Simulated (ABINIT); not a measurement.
# A GW chain in ABINIT: Li2O (Fm-3m), part 2 of 3

How does a plane-wave GW calculation on Li2O (Fm-3m) run from the first input to the gap?

ABINIT 10.8.3; LDA and many-body steps on it, plane waves. Known limits of the many-body steps: not at the basis limit.

So far. Step 2 (Ground state): The gap is indirect, with the least direct gap 0.47 eV higher.

### Step 3. Bands along the symmetry lines

Level of this step: DFT, LDA, plane waves, norm-conserving pseudopotentials (ABINIT).

The cheap functional maps the bands first; the places of the edges decide which points the dearer methods must see.

The input, run.abi:

```
acell 3*1.0 Angstrom
rprim 
  -0.000000000000 2.305000000000 2.305000000000
  2.305000000000 0.000000000000 2.305000000000
  2.305000000000 2.305000000000 -0.000000000000
ntypat 2
znucl 3 8
natom 3
typat 1 1 2
xred 
  0.250000000000 0.250000000000 0.250000000000
  0.750000000000 0.750000000000 0.750000000000
  0.000000000000 0.000000000000 0.000000000000
pp_dirpath "pseudos"
pseudos "Li.upf, O.upf"
ecut 36
iscf -2
irdden 1
kptopt 0
nkpt 50
kpt 
  0.00000000 0.00000000 0.00000000
  0.06250000 0.00000000 0.06250000
  0.12500000 0.00000000 0.12500000
  0.18750000 0.00000000 0.18750000
  0.25000000 0.00000000 0.25000000
  0.31250000 0.00000000 0.31250000
  0.37500000 0.00000000 0.37500000
  0.43750000 0.00000000 0.43750000
  0.50000000 0.00000000 0.50000000
  0.51562500 0.03125000 0.51562500
  0.53125000 0.06250000 0.53125000
  0.54687500 0.09375000 0.54687500
  0.56250000 0.12500000 0.56250000
  0.57812500 0.15625000 0.57812500
  0.59375000 0.18750000 0.59375000
  0.60937500 0.21875000 0.60937500
  0.62500000 0.25000000 0.62500000
  0.37500000 0.37500000 0.75000000
  0.32812500 0.32812500 0.65625000
  0.28125000 0.28125000 0.56250000
  0.23437500 0.23437500 0.46875000
  0.18750000 0.18750000 0.37500000
  0.14062500 0.14062500 0.28125000
  0.09375000 0.09375000 0.18750000
  0.04687500 0.04687500 0.09375000
  0.00000000 0.00000000 0.00000000
  0.06250000 0.06250000 0.06250000
  0.12500000 0.12500000 0.12500000
  0.18750000 0.18750000 0.18750000
  0.25000000 0.25000000 0.25000000
  0.31250000 0.31250000 0.31250000
  0.37500000 0.37500000 0.37500000
  0.43750000 0.43750000 0.43750000
  0.50000000 0.50000000 0.50000000
  0.50000000 0.46875000 0.53125000
  0.50000000 0.43750000 0.56250000
  0.50000000 0.40625000 0.59375000
  0.50000000 0.37500000 0.62500000
  0.50000000 0.34375000 0.65625000
  0.50000000 0.31250000 0.68750000
  0.50000000 0.28125000 0.71875000
  0.50000000 0.25000000 0.75000000
  0.50000000 0.21875000 0.71875000
  0.50000000 0.18750000 0.68750000
  0.50000000 0.15625000 0.65625000
  0.50000000 0.12500000 0.62500000
  0.50000000 0.09375000 0.59375000
  0.50000000 0.06250000 0.56250000
  0.50000000 0.03125000 0.53125000
  0.50000000 0.00000000 0.50000000
istwfk *1
nband 13
nbdbuf 2
tolwfr 1e-08
nstep 40
prtwf 0
prtvol 0
indata_prefix "in"
outdata_prefix "out"
tmpdata_prefix "tmp"
```

The run is started by

```sh
> OMP_NUM_THREADS=1 mpirun -n 4 abinit run.abi > log
```

Numbers of over 12 decimals in the logs are rounded to 6 here.

What it wrote:

```text
.Version 10.8.3 of ABINIT. v10.8.2 released Aug 2026.

 Symmetries : space group Fm -3 m (#225); Bravais cF (face-center cubic)
[... echo of the input left out ...]
== DATASET  1 ==================================================================
-   mpi_nproc: 4, omp_nthreads: 1 (-1 if OMP is not activated)

--- !DatasetInfo
iteration_state: {dtset: 1, }
dimensions: {natom: 3, nkpt: 50, mband: 13, nsppol: 1, nspinor: 1, nspden: 1, mpw: 1727, }
cutoff_energies: {ecut:  36.0, pawecutdg:  -1.0, }
electrons: {nelect:   1.20000000E+01, charge:   0.00000000E+00, occopt:   1.00000000E+00, tsmear:   1.00000000E-02, }

 Real(R)+Recip(G) space primitive vectors, cartesian coordinates (Bohr,Bohr^-1):
 R(1)=  0.0000000  4.3558187  4.3558187  G(1)= -0.1147890  0.1147890  0.1147890
 R(2)=  4.3558187  0.0000000  4.3558187  G(2)=  0.1147890 -0.1147890  0.1147890
 R(3)=  4.3558187  4.3558187  0.0000000  G(3)=  0.1147890  0.1147890 -0.1147890
 Unit cell volume ucvol=  1.6528726E+02 bohr^3
 Angles (23,13,12)=  6.00000000E+01  6.00000000E+01  6.00000000E+01 degrees

 getcut: wavevector=  0.0000  0.0000  0.0000  ngfft=  36  36  36
         ecut(hartree)=     36.000   => boxcut(ratio)=   2.16372

--- Pseudopotential description ------------------------------------------------
- Li Generated using ONCVPSP code by D. R. Hamann
-  3.00000   3.00000  180309                  znucl, zion, pspdat
12 -1012 1 -1 1944                            pspcod,pspxc,lmax,lloc,mmax
     nproj     2     2     0
  pspatm : epsatm=    2.61415252
         --- l  ekb(1:nproj) -->
             0   -4.854561   -1.448487
             1   -2.179236   -0.444438
 pspatm: atomic psp has been read  and splines computed

- O Generated using ONCVPSP code by D. R. Hamann
-  8.00000   6.00000  201201                  znucl, zion, pspdat
12 -1012 2 -1 926                             pspcod,pspxc,lmax,lloc,mmax
     nproj     2     2     1
  pspatm : epsatm=    6.27558587
         --- l  ekb(1:nproj) -->
             0    6.026028    0.816167
[...]
2   -1.033686
 pspatm: atomic psp has been read  and splines computed

--------------------------------------------------------------------------------

================================================================================
 prteigrs : about to open file out_EIG
 Non-SCF case, kpt    1 (  0.00000  0.00000  0.00000), residuals and eigenvalues=
  1.59E-09  6.11E-09  3.50E-09  1.27E-09  3.05E-09  6.98E-09  4.40E-09  5.55E-10
  1.19E-09  5.06E-09  2.50E-09  9.00E-09  2.28E-09
 -1.5168E+00 -1.5030E+00 -5.3255E-01  2.1147E-02  2.1147E-02  2.1147E-02
  2.1616E-01  4.4960E-01  4.4960E-01  4.4960E-01  7.1287E-01  7.1287E-01
  7.1287E-01
 Non-SCF case, kpt    2 (  0.06250  0.00000  0.06250), residuals and eigenvalues=
  1.40E-09  5.60E-09  3.92E-09  1.45E-09  1.50E-09  9.97E-09  4.67E-10  8.07E-10
  8.69E-09  2.63E-09  9.74E-09  3.84E-09  5.81E-08
[...]
5.71E-09  6.55E-10  1.86E-09  5.66E-09  5.36E-08
[...]
7.5010E-01
[...]
Non-SCF case, kpt   49 (  0.50000  0.03125  0.53125), residuals and eigenvalues=
[...]
8.6572E-01
 Non-SCF case, kpt   50 (  0.50000  0.00000  0.50000), residuals and eigenvalues=
[...]
-1.5114E+00 -1.5069E+00 -5.2318E-01 -3.7414E-02 -3.1476E-02 -3.1476E-02
  1.9903E-01  5.1050E-01  5.1050E-01  5.5866E-01  5.9773E-01  7.5309E-01
  8.7409E-01

--- !ResultsGS
iteration_state: {dtset: 1, }
comment   : Summary of ground state results
lattice_vectors:
- [ -0.0000000,   4.3558187,   4.3558187, ]
- [  4.3558187,   0.0000000,   4.3558187, ]
- [  4.3558187,   4.3558187,  -0.0000000, ]
lattice_lengths: [   6.16006,    6.16006,    6.16006, ]
lattice_angles: [ 60.000,  60.000,  60.000, ] # degrees, (23, 13, 12)
lattice_volume:   1.6528726E+02
convergence: {deltae:  0.000E+00, res2:  0.000E+00, residm:  9.969E-09, diffor:  0.000E+00, }
etotal    :  -3.08752226E+01
entropy   :   0.00000000E+00
fermie    :   2.11466889E-02
cartesian_stress_tensor: null
pressure_GPa: null
xred      :
- [  2.5000E-01,   2.5000E-01,   2.5000E-01, Li]
- [  7.5000E-01,   7.5000E-01,   7.5000E-01, Li]
- [  0.0000E+00,   0.0000E+00,   0.0000E+00,  O]
cartesian_forces: null
force_length_stats: {min: null, max: null, mean: null, }

 Integrated electronic density in atomic spheres:
 ------------------------------------------------
 Atom  Sphere_radius  Integrated_density
[...]
================================================================================

 ----iterations are completed or convergence reached----

 Mean square residual over all n,k,spin=   32.514E-10; max=  99.688E-10
 reduced coordinates (array xred) for    3 atoms
[...]
0.750000000000      0.750000000000      0.750000000000
       0.000000000000      0.000000000000      0.000000000000

 cartesian coordinates (angstrom) at end:
    1      1.152500     1.152500     1.152500
    2      3.457500     3.457500     3.457500
    3      0.000000     0.000000     0.000000
 length scales=  1.889726125908  1.889726125908  1.889726125908 bohr
              =  1.000000000000  1.000000000000  1.000000000000 angstroms
 prteigrs : about to open file out_EIG
 Eigenvalues (hartree) for nkpt=  50  k points:
 kpt#   1, nband= 13, wtk=  1.00000, kpt=  0.0000  0.0000  0.0000 (reduced coord)
[...]
kpt#   2, nband= 13, wtk=  1.00000, kpt=  0.0625  0.0000  0.0625 (reduced coord)
[...]
kpt#   3, nband= 13, wtk=  1.00000, kpt=  0.1250  0.0000  0.1250 (reduced coord)
[...]
kpt#  49, nband= 13, wtk=  1.00000, kpt=  0.5000  0.0313  0.5313 (reduced coord)
  -1.51131   -1.50691   -0.52316   -0.03734   -0.03220   -0.03152    0.20138    0.50651
   0.51098    0.55819    0.59903    0.75668    0.86572
 kpt#  50, nband= 13, wtk=  1.00000, kpt=  0.5000  0.0000  0.5000 (reduced coord)
  -1.51135   -1.50687   -0.52318   -0.03741   -0.03148   -0.03148    0.19903    0.51050
   0.51050    0.55866    0.59773    0.75309    0.87409

== END DATASET(S) ==============================================================
================================================================================

 -outvars: echo values of variables after computation  --------
            nband          13
             nkpt          50
          spgroup         225
 [... the other variables as echoed above ...]

 Calculation completed.
```

The job ended after 4.9 s (4 MPI ranks of Arm Neoverse V1, shared host; peak memory 0.25 GiB; 19 s of CPU time).

Numbers from this step:

```
gap                        : 4.840 eV
k of the valence top       : 0, 0, 0
k of the conduction bottom : 0.5, 0, 0.5
least direct gap           : 5.306 eV
```

The gap is 4.840 eV, as in the run before at this level.

The electronic bands at the labelled points (eV, zero at the top of the highest filled band; v1 is the highest filled band, c1 the lowest empty one):

```
    point      v4     v3     v2     v1    c1     c2     c3     c4
        Γ  -15.07   0.00   0.00   0.00  5.31  11.66  11.66  11.66
  halfway  -14.94  -1.06  -0.77  -0.77  6.04  12.32  12.32  13.36
        X  -14.81  -1.59  -1.43  -1.43  4.84  13.32  13.32  14.63
  halfway  -14.81  -1.66  -1.58  -1.35  5.32  12.70  13.24  14.52
        U  -14.80  -2.07  -1.52  -1.13  6.43  11.46  13.09  14.21
jump to K  -14.80  -2.07  -1.52  -1.13  6.43  11.46  13.09  14.21
  halfway  -14.93  -1.74  -0.81  -0.24  7.04  10.93  12.53  13.59
        Γ  -15.07   0.00   0.00   0.00  5.31  11.66  11.66  11.66
  halfway  -14.97  -1.57  -0.25  -0.25  6.67  11.54  12.16  12.16
        L  -14.85  -2.81  -0.46  -0.46  9.12   9.76  11.84  11.84
  halfway  -14.82  -2.50  -1.02  -0.84  7.84  10.14  12.87  13.26
        W  -14.80  -1.89  -1.51  -1.51  7.07  10.25  13.97  13.97
  halfway  -14.80  -1.67  -1.57  -1.45  5.75  11.92  13.51  14.43
        X  -14.81  -1.59  -1.43  -1.43  4.84  13.32  13.32  14.63
```

The electronic bands as a text plot (rows in eV, shown from -8.0 to 10.8 only):

```
   10.4 |                  +++++               ++     +++++++
    9.7 |                                        +++++
    8.9 |                                       +++++
    8.1 |                   ++                 +     ++
    7.3 |                  +  +++            ++        +++++
    6.5 |                 +      ++        ++               +
    5.7 | ++++++++      ++         +++  +++                  ++
    5.0 |+        ++++++              ++                       ++
    4.2 |
    3.4 |
    2.6 |
    1.8 |
    1.0 |
    0.2 |**                      **********
   -0.5 |  *****           ***********   **************
   -1.3 |     ****************** **        **         ***********
   -2.1 |               *********            ***      *******
   -2.9 |                                       ******
   -3.7 |
   -4.5 |
   -5.3 |
   -6.0 |
   -6.8 |
   -7.6 |
         Γ           X  U|K            Γ         L        W     X
```

### Step 4. Empty states on the mesh, 6×6×6 mesh, 69 bands

The sums over transitions need many empty states on a uniform mesh; this step solves for them.

The input, run.abi:

```
acell 3*1.0 Angstrom
rprim 
  -0.000000000000 2.305000000000 2.305000000000
  2.305000000000 0.000000000000 2.305000000000
  2.305000000000 2.305000000000 -0.000000000000
ntypat 2
znucl 3 8
natom 3
typat 1 1 2
xred 
  0.250000000000 0.250000000000 0.250000000000
  0.750000000000 0.750000000000 0.750000000000
  0.000000000000 0.000000000000 0.000000000000
pp_dirpath "pseudos"
pseudos "Li.upf, O.upf"
ecut 36
ngkpt 6 6 6
nshiftk 1
shiftk 0 0 0
kptopt 1
chksymbreak 0
irdden 1
istwfk *1
nband 69
prtvol 0
optdriver 6
gwr_task "HDIAGO"
paral_kgb 0
occopt 1
indata_prefix "in"
outdata_prefix "out"
tmpdata_prefix "tmp"
```

What it wrote:

```text
[banner, memory and clock lines left out]
.Version 10.8.3 of ABINIT. v10.8.2 released Aug 2026.

 Symmetries : space group Fm -3 m (#225); Bravais cF (face-center cubic)
[... echo of the input left out ...]
== DATASET  1 ==================================================================
-   mpi_nproc: 4, omp_nthreads: 1 (-1 if OMP is not activated)

--- !DatasetInfo
iteration_state: {dtset: 1, }
dimensions: {natom: 3, nkpt: 16, mband: 69, nsppol: 1, nspinor: 1, nspden: 1, mpw: 1724, }
cutoff_energies: {ecut:  36.0, pawecutdg:  -1.0, }
electrons: {nelect:   1.20000000E+01, charge:   0.00000000E+00, occopt:   1.00000000E+00, tsmear:   1.00000000E-02, }

.Using double precision arithmetic; gwpc =  8

- Reading GS density from: in_DEN

--- Pseudopotential description ------------------------------------------------
- Li Generated using ONCVPSP code by D. R. Hamann
-  3.00000   3.00000  180309                  znucl, zion, pspdat
12 -1012 1 -1 1944                            pspcod,pspxc,lmax,lloc,mmax
     nproj     2     2     0
  pspatm : epsatm=    2.61415252
         --- l  ekb(1:nproj) -->
             0   -4.854561   -1.448487
             1   -2.179236   -0.444438
 pspatm: atomic psp has been read  and splines computed

- O Generated using ONCVPSP code by D. R. Hamann
-  8.00000   6.00000  201201                  znucl, zion, pspdat
12 -1012 2 -1 926                             pspcod,pspxc,lmax,lloc,mmax
     nproj     2     2     1
  pspatm : epsatm=    6.27558587
         --- l  ekb(1:nproj) -->
             0    6.026028    0.816167
             1   -4.798959   -1.172522
             2   -1.033686
 pspatm: atomic psp has been read  and splines computed

   1.38046691E+02                                ecore*ucvol(ha*bohr**3)

 Total charge density [el/Bohr^3]
)     Maximum=    2.7487E+00  at reduced coord.    0.7500    0.7500    0.7500
)     Minimum=    4.0259E-03  at reduced coord.    0.5000    0.5000    0.5000
   Integrated=    1.2000E+01

 === KS gaps after direct diagonalization ===
 Indirect band gap semiconductor
 Fundamental gap:     4.840 (eV)
   VBM:     0.575 (eV) at k: [ 0.0000E+00,  0.0000E+00,  0.0000E+00]
   CBM:     5.416 (eV) at k: [ 5.0000E-01,  5.0000E-01,  0.0000E+00]
 Direct gap:         5.307 (eV) at k: [ 0.0000E+00,  0.0000E+00,  0.0000E+00]

== END DATASET(S) ==============================================================

 -outvars: echo values of variables after computation  --------
           etotal      0.0000000000E+00
            nband          69
             nkpt          16
          spgroup         225
 [... the other variables as echoed above ...]

 Calculation completed.
```

Elapsed: 21 s, on 4 MPI ranks; peak memory 0.87 GiB; 84 s of CPU time.

Numbers from this step:

| Property | Result |
| --- | --- |
| gap | 4.840 eV |
| k of the valence top | 0, 0, 0 |
| k of the conduction bottom | 0.5, 0.5, 0 |
| least direct gap | 5.307 eV |
| k points computed | 16 |
| lowest point of the top converged band, above the valence top | 89.7239 eV |

On this mesh the gap is 4.840 eV.

### Step 5. Screening, 6×6×6 mesh, 61 bands, screening to 163.3 eV

The RPA dielectric matrix is built and inverted for each q.

This step: RPA screening on LDA, plane waves, norm-conserving pseudopotentials.

Edit run.abi of step 4 so:

```diff
@@ -21,10 +21,11 @@
 chksymbreak 0
-irdden 1
 istwfk *1
-nband 69
-prtvol 0
-optdriver 6
-gwr_task "HDIAGO"
-paral_kgb 0
 occopt 1
+irdwfk 1
+optdriver 3
+nband 61
+ecuteps 6
+inclvkb 2
+awtr 1
+symchi 1
 indata_prefix "in"
```

What it wrote:

```text
.Version 10.8.3 of ABINIT. v10.8.2 released Aug 2026.

 Symmetries : space group Fm -3 m (#225); Bravais cF (face-center cubic)
[... echo of the input left out ...]
== DATASET  1 ==================================================================
-   mpi_nproc: 4, omp_nthreads: 1 (-1 if OMP is not activated)

--- !DatasetInfo
iteration_state: {dtset: 1, }
dimensions: {natom: 3, nkpt: 16, mband: 61, nsppol: 1, nspinor: 1, nspden: 1, mpw: 1724, }
cutoff_energies: {ecut:  36.0, pawecutdg:  -1.0, }
electrons: {nelect:   1.20000000E+01, charge:   0.00000000E+00, occopt:   1.00000000E+00, tsmear:   1.00000000E-02, }

 SCREENING: Calculation of the susceptibility and dielectric matrices

 Based on a program developped by R.W. Godby, V. Olevano, G. Onida, and L. Reining.
 Incorporated in ABINIT by V. Olevano, G.-M. Rignanese, and M. Torrent.
.Using double precision arithmetic ; gwpc =  8

[... cell and pseudopotentials left out ...]
--------------------------------------------------------------------------------

 ==== K-mesh for the wavefunctions ====
 Number of points in the irreducible wedge :    16
[... list of points left out ...]
 Together with 48 symmetry operations and time-reversal symmetry
 yields   216 points in the full Brillouin Zone.

 ==== Q-mesh for the screening function ====
 Number of points in the irreducible wedge :    16
[... list of points left out ...]
 Together with 48 symmetry operations and time-reversal symmetry
 yields   216 points in the full Brillouin Zone.

 setmesh: FFT mesh size selected  =    24x   24x   24
          total number of points  =        13824

 vcoul_init : cutoff-mode = AUXILIARY_FUNCTION
 q-points for optical limit:   1
     1)      0.000010    0.000020    0.000030

- screening: taking advantage of time-reversal symmetry
- Maximum band index for partially occupied states nbvw = 6
- Remaining bands to be divided among processors   nbcw = 55
- Number of bands treated by each node ~13

 Number of electrons calculated from density =   12.0000; Expected =   12.0000
 average of density, n =  0.072601
 r_s =    1.4870
 omega_plasma =   25.9912 [eV]

 calculating chi0 at frequencies [eV] :
  1    0.000000E+00    0.000000E+00
  2    0.000000E+00    2.599121E+01

--------------------------------------------------------------------------------
  q-point number  1        q = ( 0.000000, 0.000000, 0.000000) [r.l.u.]
--------------------------------------------------------------------------------
[... chi0 elements left out ...]
 For q-point:  0.000010 0.000020 0.000030
  dielectric constant =   2.7786
  dielectric constant without local fields =   3.0399

  Average fulfillment of the sum rule on Im[epsilon] for q-point    1 :     66.93  [%]
[... wings left out ...]
  q-point number  2        q = ( 0.166667, 0.000000, 0.000000) [r.l.u.]
--------------------------------------------------------------------------------
[... chi0 elements left out ...]
  Average fulfillment of the sum rule on Im[epsilon] for q-point    2 :     83.38  [%]

 [... 14 further q-points ...]
```

Wall time 32 s (4 MPI ranks); peak memory 0.63 GiB.

Numbers from this step:

```
ε∞ with local fields, on this mesh, along the program's q direction : 2.779
the same without local fields                                       : 3.040
plasma frequency                                                    : 25.99 eV
plane waves in the screening matrix                                 : 113
```

Local fields lower ε∞ by 9 %.

[end of part 2 of 3]

[Paths, hosts, dates, memory and timing lines, banners, echoed tables and standing remarks are left out of the program output.]

[Logs are printed without paths, hosts, clocks, repeated set-up lines and the standing remarks that a program may print on its own settings, such as how far it seeks lower states.]

[Runs of the session that timed out or met a known fault of the program may be left out.]

[Hosts, paths, dates, database ids (printed as entryN), source tags and the programs' standing remarks are cut or masked in the printed files.]

[G0W0 gaps are taken among the corrected bands and points alone; a level outside them can change the order at an edge.]

[Where the unnamed code stands beside ABINIT at settings called matched, ABINIT's density can come from a denser mesh and the files from another edition; pairs whose starting gaps differed by over 0.03 eV were left out, so agreement reads better than it is.]
